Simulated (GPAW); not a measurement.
# A GW chain in GPAW: MgSe (F-43m)

Aim: the G0W0 gap of MgSe (F-43m) on LDA, step by step.

Main program and level: GPAW 26.7.0; LDA and many-body steps on it, plane waves.

### 1. The structure

It takes space group F-43m (No. 216, cubic). The conventional cell has a = 5.938 Å, b = 5.938 Å, c = 5.938 Å, α = 90.00°, β = 90.00°, γ = 90.00°. Nearest to Mg lie 4 Se at 2.57 Å. Nearest to Se lie 4 Mg at 2.57 Å. Farther neighbours and most contacts between anions are not listed.

Structure file:

```cif
data_structure
_symmetry_space_group_name_H-M 'F-43m'
_symmetry_Int_Tables_number 216
_cell_length_a 5.9379
_cell_length_b 5.9379
_cell_length_c 5.9379
_cell_angle_alpha 90.000
_cell_angle_beta 90.000
_cell_angle_gamma 90.000
_cell_volume 209.36
loop_
_atom_site_label
_atom_site_type_symbol
_atom_site_symmetry_multiplicity
_atom_site_Wyckoff_symbol
_atom_site_fract_x
_atom_site_fract_y
_atom_site_fract_z
_atom_site_occupancy
Mg1 Mg 4 a 0.00000 0.00000 0.00000 1
Se1 Se 4 d 0.25000 0.25000 0.75000 1
```

The cell and positions are those that the Materials Project relaxed with its own functionals (PBE, PBE+U or r2SCAN), kept fixed. This is not the form that MgSe usually takes at ambient conditions.

### 2. Ground state

This step: GPAW 26.7.0; DFT, LDA, plane waves, PAW.

The ground-state density comes first.

Input file run.py:

```python
import json
import numpy as np
from gpaw.mpi import world
from ase import Atoms
from gpaw import GPAW, PW, FermiDirac

atoms = Atoms(['Mg', 'Se'],
    cell=[[0.0000000000, 2.9689276942, 2.9689276942],
      [2.9689276942, 0.0000000000, 2.9689276942],
      [2.9689276942, 2.9689276942, 0.0000000000]],
    scaled_positions=[[0.0000000000, 0.0000000000, 0.0000000000],
      [0.2500000000, 0.2500000000, 0.2500000000]],
    pbc=(True, True, True))
calc = GPAW(mode=PW(450),
    xc='LDA',
    kpts={'size': (8, 8, 8), 'gamma': True},
    occupations=FermiDirac(0.001),
    nbands=-7,
    convergence={'density': 1e-6, 'bands': -3},
    maxiter=100,
    txt='gs.txt')
atoms.calc = calc
res = {'energy': atoms.get_potential_energy()}
kpts = calc.get_ibz_k_points()
res['kpts'] = kpts
res['eigenvalues'] = [calc.get_eigenvalues(kpt=k) for k in range(len(kpts))]
res['n_electrons'] = calc.get_number_of_electrons()
calc.write('gs.gpw')

if world.rank == 0:
    with open('result.json', 'w') as f:
        json.dump(res, f, default=lambda x: x.tolist())
```

On the command line:

```
$ mpirun -n 4 gpaw python run.py
```

Numbers of over 12 decimals in the logs are rounded to 6 here.

The log of the run:

```text
__  _  _
 | _ |_)|_||  |
 |__||  | ||/\| - 26.7.0

Input parameters:
  mode=PW(ecut=450.000000),
  convergence={'density': 1e-06, 'bands': -3},
  kpts=MonkhorstPack(size=(8, 8, 8), gamma=True),
  maxiter=100,
  nbands=-7,
  occupations=Occupations(name='fermi-dirac', width=0.001, fixmagmom=False),
  xc=XC(name='LDA')
  [... matrices ...]
Diagonalizing LCAO Hamiltonian
Converting LCAO to pw mode

           Se

       Mg

Atoms  # Å, Bohr magnetons
|   | symbol |        x |        y |        z |    initial magnetic moments |
| 0 |     Mg | 0.000000 | 0.000000 | 0.000000 | ( 0.0000,  0.0000,  0.0000) |
| 1 |     Se | 1.484464 | 1.484464 | 1.484464 | ( 0.0000,  0.0000,  0.0000) |

Unit cell  # Å
| periodic |        x |        y |        z |  lengths |    angles |
|      yes | 0.000000 | 2.968928 | 2.968928 | 4.198698 | 60.000000 |
|      yes | 2.968928 | 0.000000 | 2.968928 | 4.198698 | 60.000000 |
|      yes | 2.968928 | 2.968928 | 0.000000 | 4.198698 | 60.000000 |

Number of symmetries: 24
Symmetry operations  # r_c * U_cc + t_c -> r_c
|    | kind |            matrix            |
|  0 |  E   |  1, 0, 0,  0, 1, 0,  0, 0, 1 |
|  1 |  σ   |  1, 0, 0,  0, 0, 1,  0, 1, 0 |
|  2 |  σ   |  1, 0,-1,  0, 1,-1,  0, 0,-1 |
|  3 |  C3  |  1, 0,-1,  0, 0,-1,  0, 1,-1 |
|  4 |  C3  |  1,-1, 0,  0,-1, 1,  0,-1, 0 |
|  5 |  σ   |  1,-1, 0,  0,-1, 0,  0,-1, 1 |
|  6 |  σ   |  0, 1, 0,  1, 0, 0,  0, 0, 1 |
|  7 |  C3  |  0, 1, 0,  0, 0, 1,  1, 0, 0 |
|  8 |  C2  |  0, 1,-1,  1, 0,-1,  0, 0,-1 |
|  9 |  S4  |  0, 1,-1,  0, 0,-1,  1, 0,-1 |
| 10 |  C3  |  0, 0, 1,  1, 0, 0,  0, 1, 0 |
| 11 |  σ   |  0, 0, 1,  0, 1, 0,  1, 0, 0 |
| 12 |  S4  |  0, 0,-1,  1, 0,-1,  0, 1,-1 |
| 13 |  C3  |  0, 0,-1,  0, 1,-1,  1, 0,-1 |
| 14 |  S4  |  0,-1, 1,  1,-1, 0,  0,-1, 0 |
| 15 |  C2  |  0,-1, 1,  0,-1, 0,  1,-1, 0 |
| 16 |  C3  |  0,-1, 0,  1,-1, 0,  0,-1, 1 |
| 17 |  S4  |  0,-1, 0,  0,-1, 1,  1,-1, 0 |
| 18 |  S4  | -1, 1, 0, -1, 0, 1, -1, 0, 0 |
| 19 |  C3  | -1, 1, 0, -1, 0, 0, -1, 0, 1 |
| 20 |  C3  | -1, 0, 1, -1, 1, 0, -1, 0, 0 |
| 21 |  S4  | -1, 0, 1, -1, 0, 0, -1, 1, 0 |
| 22 |  σ   | -1, 0, 0, -1, 1, 0, -1, 0, 1 |
| 23 |  C2  | -1, 0, 0, -1, 0, 1, -1, 1, 0 |

BZ-sampling:
  Number of BZ points: 512
  Number of IBZ points: 29

  Monkhorst-Pack size: [8, 8, 8]
  Monkhorst-Pack shift: [0.0625, 0.0625, 0.0625]

K-points  # in reciprocal-cell coordinates
|     |                                coordinates |     weight |
|   0 | (  0.00000000,   0.00000000,   0.00000000) | 0.00195312 |
|   1 | (  0.12500000,   0.12500000,   0.00000000) | 0.01171875 |
|   2 | (  0.12500000,   0.12500000,   0.12500000) | 0.01562500 |
|   3 | (  0.25000000,   0.12500000,   0.12500000) | 0.02343750 |
|   4 | (  0.25000000,   0.25000000,   0.00000000) | 0.01171875 |
|   5 | (  0.25000000,   0.25000000,   0.12500000) | 0.04687500 |
|   6 | (  0.25000000,   0.25000000,   0.25000000) | 0.01562500 |
|   7 | (  0.37500000,   0.25000000,  -0.37500000) | 0.04687500 |
|   8 | (  0.37500000,   0.25000000,   0.12500000) | 0.04687500 |
|   9 | (  0.37500000,   0.25000000,   0.25000000) | 0.04687500 |
| ... |                                            |            |
|  28 | (  0.50000000,   0.50000000,   0.50000000) | 0.00781250 |

Plane wave coefficients: 1158
Cutoff: 450.000000 eV

Spin-components: 1 (collinear spins)
Bands:           15
Projectors:      10
Spin-degeneracy: 2
Datatype:        complex128

  Storage: CPU
  Wave functions: 7_927_440 bytes (1_981_860 per core)
  Projectors: 11_098_416 bytes (2_774_604 per core)
  [... matrices ...]
Parallelization:
  kpt:    4
  domain: 1
  band:   1

Density:
  Valence electrons: 16.0
  Components: 1
  Grid points: [21 21 21]
  Charge: 0.0  # |e|

Potential:
  Grid points: [21 21 21]

species:
  Mg:
    name:    Magnesium
    Z:       12.0
    valence: 10
    core:    2
    charge:  0.0  # [|e|]
    compensation charges:
      type: gauss
      rc: 0.33  # [Å]
      lmax: 2
    cutoffs:
      filter: 1.86  # [Å]
      core: 0.54  # [Å]
    projectors
    | kind |    occ | energy [eV] | rcut [Å] |
    |   2s |  2.000 |     -79.291 |    1.090 |
    |   3s |  2.000 |      -4.782 |    1.090 |
    |   2p |  6.000 |     -46.725 |    1.085 |
    |   3p |  0.000 |      -1.374 |    1.085 |
    |    d |        |       0.000 |    1.037 |

    Using partial waves for Mg as LCAO basis

  Se:
    name:    Selenium
    Z:       34.0
    valence: 6
    core:    28
    charge:  0.0  # [|e|]
    compensation charges:
      type: gauss
      rc: 0.27  # [Å]
      lmax: 2
    cutoffs:
      filter: 1.77  # [Å]
      core: 2.67  # [Å]
    projectors
    | kind |    occ | energy [eV] | rcut [Å] |
    |   4s |  2.000 |     -17.472 |    0.847 |
    |   4p |  4.000 |      -6.656 |    1.005 |
    |    s |        |       9.739 |    0.847 |
    |    p |        |      20.555 |    1.005 |
    |    d |        |       0.000 |    0.847 |

    Using partial waves for Se as LCAO basis

Reference energy: -71444.403657  # eV

eigensolver:
  PPCG
  Converge bands: -3
  niter=2

density mixing:
  MSR1-Mixer
  Pratt-step length: 0.05
  Maximum mixing coefficient: 0.75
  Old densities: 10
  SVD Regularization: 0.005
  Good broyden scale: 1.0
  Trust region scale: 1.0
  Backstep threshold: 4.0
  History deletion threshold: 6.0
  Fourier metric: weight=20.0, sigma=0.015

occupation numbers:
  Fermi-Dirac:
    width: 0.0010  # eV

poisson solver:
  ecut: 3600.000000  # eV

xc functional:
  name: None

Initialization done in: 0.657 s

convergence criteria:
- Maximum integral of absolute [dens]ity change: 1e-06 electrons / valence electron
- Maximum [total energy] change in last 3 cyles: 0.0005 eV / valence electron
- Maximum integral of absolute [eigenst]ate change: 4e-08 eV^2 / valence electron
maximum number of iterations: 100

SCF iterations
|iter     |     time |      energy | eigst |  dens |
|iter:   1|  |   -8.822614 | +0.74 |       |
|iter:   2|  |   -8.760518 | -0.36 | -1.12 |
|iter:   3|  |   -8.500653 | -1.47 | -1.16 |
|iter:   4|  |   -8.499776 | -3.28 | -1.80 |
|iter:   5|  |   -8.499754c| -4.08 | -2.26 |
|iter:   6|  |   -8.499758c| -5.67 | -3.42 |
|iter:   7|  |   -8.499759c| -6.71 | -3.85 |
|iter:   8|  |   -8.499759c| -7.51c| -4.90 |
|iter:   9|  |   -8.499759c| -7.98c| -5.64 |
|iter:  10|  |   -8.499759c| -8.45c| -6.13c|

Converged in 10 steps
SCF loop duration: 2.129 s (0.213 s/step)
Energy contributions relative to reference atoms: (reference = -71444.403657)
  [... matrices ...]
Energy contributions:
  Kinetic:           9.613692
  Coulomb:          -8.698741
  Zero:             -0.109094
  External:          0.000000
  Xc:               -9.305616
  Entropy:          -0.000000
  Spinorbit:         0.000000
  ----------------------------
  Free energy:      -8.499759
  Extrapolated:     -8.499759

dipole moment: (-11.825783, -11.825783, -11.825783)  # |e|*Ang

Fermi level: 2.582
Eigenvalues  # (at kpt = [0.000, 0.000, 0.000])
| band index |      eig [eV] | occ [0-2] |
|          0 |       -71.979 |     2.000 |
|          1 |       -39.422 |     2.000 |
|          2 |       -39.422 |     2.000 |
|          3 |       -39.422 |     2.000 |
|          4 |        -9.889 |     2.000 |
|          5 |         1.786 |     2.000 |
|          6 |         1.786 |     2.000 |
|          7 |         1.786 |     2.000 |
|          8 |         4.198 |     0.000 |
|          9 |         8.802 |     0.000 |
|         10 |         8.802 |     0.000 |
|         11 |         8.802 |     0.000 |
|         12 |        12.070 |     0.000 |
|         13 |        12.070 |     0.000 |
|         14 |        13.241 |     0.000 |

Gap: 2.412 eV
Transition (v -> c):
  (s=0, k=0, n=7, [0.00, 0.00, 0.00]) -> (s=0, k=0, n=8, [0.00, 0.00, 0.00])
No difference between direct/indirect transitions
# Writing to gs.gpw (mode='')
  [... matrices ...]
```

The job ended after 4.3 s (4 MPI ranks of Arm Neoverse V2, shared host; peak memory 0.6 GiB; 17 s of CPU time).

Numbers from this step:

```yaml
total_energy: -8.500 eV
gap: 2.412 eV
k_of_the_valence_top: 0, 0, 0
k_of_the_conduction_bottom: 0, 0, 0
least_direct_gap: 2.412 eV
```

The gap is direct, at Γ.

### 3. Empty states on the mesh, 4×4×4 mesh, 479 bands

The sums over transitions need many empty states on a uniform mesh; this step solves for them.

Input file run.py:

```python
import json
import numpy as np
from gpaw.mpi import world
from gpaw import GPAW

calc = GPAW('gs.gpw').fixed_density(kpts={'size': (4, 4, 4), 'gamma': True},
    parallel={'domain': 1, 'band': 1},
    txt='nscf.txt')
calc.diagonalize_full_hamiltonian(nbands=479)
calc.write('full.gpw', mode='all')
res = {}
kpts = calc.get_ibz_k_points()
res['kpts'] = kpts
res['eigenvalues'] = [calc.get_eigenvalues(kpt=k) for k in range(len(kpts))]
res['n_electrons'] = calc.get_number_of_electrons()

if world.rank == 0:
    with open('result.json', 'w') as f:
        json.dump(res, f, default=lambda x: x.tolist())
```

On the command line:

```
$ mpirun -n 4 gpaw python run.py
```

The log of the run:

```text
Diagonalizing LCAO Hamiltonian
Converting LCAO to pw mode
convergence criteria:
- Maximum integral of absolute [eigenst]ate change: 4e-08 eV^2 / valence electron
maximum number of iterations: 100

SCF iterations
|iter     |     time |      energy | eigst |  dens |
|iter:   1|  |             | +0.75 |       |
|iter:   2|  |             | -0.38 |       |
|iter:   3|  |             | -1.67 |       |
|iter:   4|  |             | -3.44 |       |
|iter:   5|  |             | -4.67 |       |
|iter:   6|  |             | -6.10 |       |
|iter:   7|  |             | -7.06 |       |
|iter:   8|  |             | -7.90c|       |
SCF steps: 8
  __  _  _
 | _ |_)|_||  |
 |__||  | ||/\| - 26.7.0

Input parameters:
  mode=PW(ecut=450.000000),
  convergence={'density': 1e-06, 'bands': -3},
  gpts=array([21, 21, 21]),
  kpts=MonkhorstPack(size=(4, 4, 4), gamma=True),
  maxiter=100,
  nbands=15,
  occupations=Occupations(name='fermi-dirac', width=0.001, fixmagmom=False),
  parallel={'domain': 1, 'band': 1},
  xc=XC(name='LDA')
Matrix size: 1139x1139
# Writing to full.gpw (mode='all')
  [... matrices ...]

timing:  # [seconds]
  Total: 3.683  # ━━━━━━━━━━━━━━━━━━━━━━━━━━━━━━━━━━━━━━━━━━━━━━━━━━━━━━━━━━━
```

Elapsed: 6.2 s, on 4 MPI ranks; peak memory 0.95 GiB; 24 s of CPU time.

This step gave:

```yaml
gap: 2.412 eV
k_of_the_valence_top: 0, 0, 0
k_of_the_conduction_bottom: 0, 0, 0
least_direct_gap: 2.412 eV
k_points_computed: 8
lowest_point_of_the_top_converged_band_above_the_valence_top: 240.1260 eV
```

On this mesh the gap is 2.412 eV.

### 4. Screening and self-energy, 4×4×4 mesh, 218 bands, screening to 150 eV

G0W0 replaces the xc potential by the self-energy, built once from these orbitals. Only a window of levels is corrected, while the sums run over the empty bands that the input names.

This step: G0W0 on LDA, plane waves, PAW.

Input file run.py:

```python
import json
import numpy as np
from gpaw.mpi import world
from gpaw.response.g0w0 import G0W0

gw = G0W0('full.gpw',
    filename='gw',
    kpts=[0],
    bands=(6, 10),
    ecut=150,
    nbands=218,
    integrate_gamma='WS',
    ppa=True)
gw.calculate()
res = {mode: {k: v for k, v in r.items() if k != 'sigma_eskwn'}
       for mode, r in gw.all_results.items()}

if world.rank == 0:
    with open('result.json', 'w') as f:
        json.dump(res, f, default=lambda x: x.tolist())
```

On the command line:

```
$ mpirun -n 4 gpaw python run.py
```

The log of the run:

```text
Using integrator: PointIntegrator
FrequencyGridDescriptor(from 0.000+0.000j to 0.000+27.211j eV, 2 points)
Nonperiodic BCs:  [False False False]
Using integrator: PointIntegrator
FrequencyGridDescriptor(from 0.000+0.000j to 0.000+27.211j eV, 2 points)
Nonperiodic BCs:  [False False False]
  ___  _ _ _
 |   || | | |
 | | || | | |
 |__ ||_____|
 |___|

BZ k-points: Symmetries present (total): 24

  [... matrices ...]
64 k-points: 4 x 4 x 4 Monkhorst-Pack grid + [1/8,1/8,1/8]
8 k-points in the irreducible part of the Brillouin zone
       k-points in crystal coordinates                weights
   0:     0.00000000    0.00000000    0.00000000          1/64
   1:     0.25000000    0.25000000    0.00000000          6/64
   2:     0.25000000    0.25000000    0.25000000          8/64
   3:     0.50000000    0.25000000   -0.25000000          6/64
   4:     0.50000000    0.25000000    0.25000000         12/64
   5:     0.50000000    0.50000000    0.00000000          3/64
   6:     0.50000000    0.50000000    0.25000000         24/64
   7:     0.50000000    0.50000000    0.50000000          4/64

Distributing spins, k-points and bands (1 x 1 x 4) over 4 processes
Number of blocks: 1

Quasi particle states:
k-points (IBZ indices): [0]
Band range: (6, 10)
  [... matrices ...]
Computational parameters:
Plane wave cut-off: 150 eV
Number of bands: 218
Coulomb cutoff: None
Broadening: 0.1 eV

fxc modes: GW
Kernel: RPA
Using Godby-Needs plasmon-pole approximation:
  Fitting energy: i*E0, E0 = 1.000 Hartree
Summing all q:

Calculating screened Coulomb potential
No Coulomb truncation
FrequencyGridDescriptor(from 0.000+0.000j to 0.000+27.211j eV, 2 points)
Removing empty qpoint cache files...

Calculating chi0 body with:
    Ground state adapter containing:
    Number of spins: 1
    Number of kpoints: 64
    Number of irreducible kpoints: 8
    Number of completely occupied states: 8
    Number of partially occupied states: 8
    Occupied states memory: 1.130493 M / cpu

    Linear response parametrization:
    q_c: [0.0, 0.0, 0.0]
    Number of frequency points: 2
    Planewave cutoff: 150.0
    Number of bands: 218
    Number of planewaves: 229
    Broadening (eta): 1e-06
    comm.size: 4
    kncomm.size: 4
    blockcomm.size: 1

    Memory estimate of potentially large arrays:
        chi0_wGG: 1.600372 M / cpu
Integrating chi0 body.

Symmetries of q_c:
    Direct symmetries (Uq -> q): 24
    Indirect symmetries (TUq -> q): 24
In total 48 allowed symmetries.

  [... matrices ...]
8 groups of equivalent kpoints. 87.5% reduction.

Integral kind: response function
Integrating chi0 head and wings.

Symmetries of q_c:
    Direct symmetries (Uq -> q): 24
    Indirect symmetries (TUq -> q): 24
In total 48 allowed symmetries.

  [... matrices ...]
8 groups of equivalent kpoints. 87.5% reduction.

Integral kind: response function wings

Calculating chi0 body with:
    Ground state adapter containing:
    Number of spins: 1
    Number of kpoints: 64
    Number of irreducible kpoints: 8
    Number of completely occupied states: 8
    Number of partially occupied states: 8
    Occupied states memory: 1.130493 M / cpu

    Linear response parametrization:
[... the further q-points ...]

Results:
f:      Occupation numbers
eps:     KS-eigenvalues [eV]
vxc:     KS vxc [eV]
exx:     Exact exchange [eV]
sigma:   Self-energies [eV]
dsigma:  Self-energy derivatives
Z:       Renormalization factors
qp:      QP-energies [eV]

k-point 0 (0): (0.000, 0.000, 0.000)                GW
band       f     eps     vxc     exx   sigma  dsigma       Z      qp
                                                                   GW
   6   1.000   1.786 -14.868 -17.469   1.484  -0.268   0.789   0.905
   7   1.000   1.786 -14.868 -17.469   1.484  -0.268   0.789   0.906
   8   0.000   4.198 -11.057  -6.891  -3.290  -0.221   0.819   4.915
   9   0.000   8.802 -10.300  -5.319  -4.052  -0.240   0.806   9.552
```

It took 39 s on 4 MPI ranks; peak memory 1.2 GiB.

Numbers from this step:

```yaml
g0w0_gap_on_the_points_computed: 4.010 eV
least_direct_g0w0_gap_on_the_computed_points: 4.010 eV
z_at_the_valence_top: 0.7888
z_at_the_conduction_bottom: 0.8190
starting_gap_on_the_mesh: 2.412 eV
k_of_the_valence_top: 0, 0, 0
k_of_the_conduction_bottom: 0, 0, 0
```

The gap on the mesh goes from 2.41 eV to 4.01 eV, a correction of +1.60 eV.

Limits: finite bands, cutoff and mesh; no spin-orbit coupling; coarse k mesh. v1 is the top filled band, c1 the lowest empty one. Levels before and after the correction, in eV, zero at the valence-band top of each column:

```tsv
	conduction bottom	valence top
Kohn-Sham	2.41	0.00
G0W0	4.01	0.00
```

```tsv
	level	energy (eV)
Kohn-Sham	Γ v2-v1	0.000
Kohn-Sham	Γ c1	2.412
Kohn-Sham	Γ c2	7.016
G0W0	Γ v2-v1	0.000
G0W0	Γ c1	4.010
G0W0	Γ c2	8.646
```

### 5. Where the time went

Times are wall times on 4 MPI ranks of Arm Neoverse V2, shared host, good to a factor of about two.

```tsv
step	time	share	memory (GiB)
ground state	4.3 s	9 %	0.6
empty states on the mesh	6.2 s	13 %	0.95
screening and self-energy	39 s	79 %	1.2
```

### 6. Results

```
LDA gap              : 2.41 eV, direct
G0W0 gap on the mesh : 4.01 eV
GW settings          : 4×4×4 mesh, 218 bands, screening to 150 eV, Godby-Needs plasmon pole
known limits         : not at the basis limit; no spin-orbit coupling; coarse k mesh
```

G0W0 moves the gap on the mesh from 2.41 eV to 4.01 eV (+1.60 eV), with Z of 0.79 and 0.82 at the edges. Only 1 of the mesh's irreducible points was corrected, so a valley elsewhere could overtake. The dearest step here is «screening and self-energy». Bands and cutoff are finite, so the gap is not at the basis limit. The miss can reach some tenths of an eV and take either sign; the mesh is an error of its own. These stock PAW sets were not made for GW; the filled d or f shell of Se lies in the frozen core, which bears on start and correction. In the G0W0 run levels were corrected at 1 k point alone, so a gap called «on the mesh» is the least over those, and an edge elsewhere would be missed. The 4×4×4 mesh is coarse for this cell, which bears on the long-range parts of exchange and screening. The many-body steps are scalar-relativistic: spin-orbit coupling is not in them.

[Paths, hosts, dates, memory and timing lines, banners, echoed tables and standing remarks are left out of the program output.]

[Logs are printed without paths, hosts, clocks, repeated set-up lines and the standing remarks that a program may print on its own settings, such as how far it seeks lower states.]

[Runs of the session that timed out or met a known fault of the program may be left out.]

[Hosts, paths, dates, database ids (printed as entryN), source tags and the programs' standing remarks are cut or masked in the printed files.]
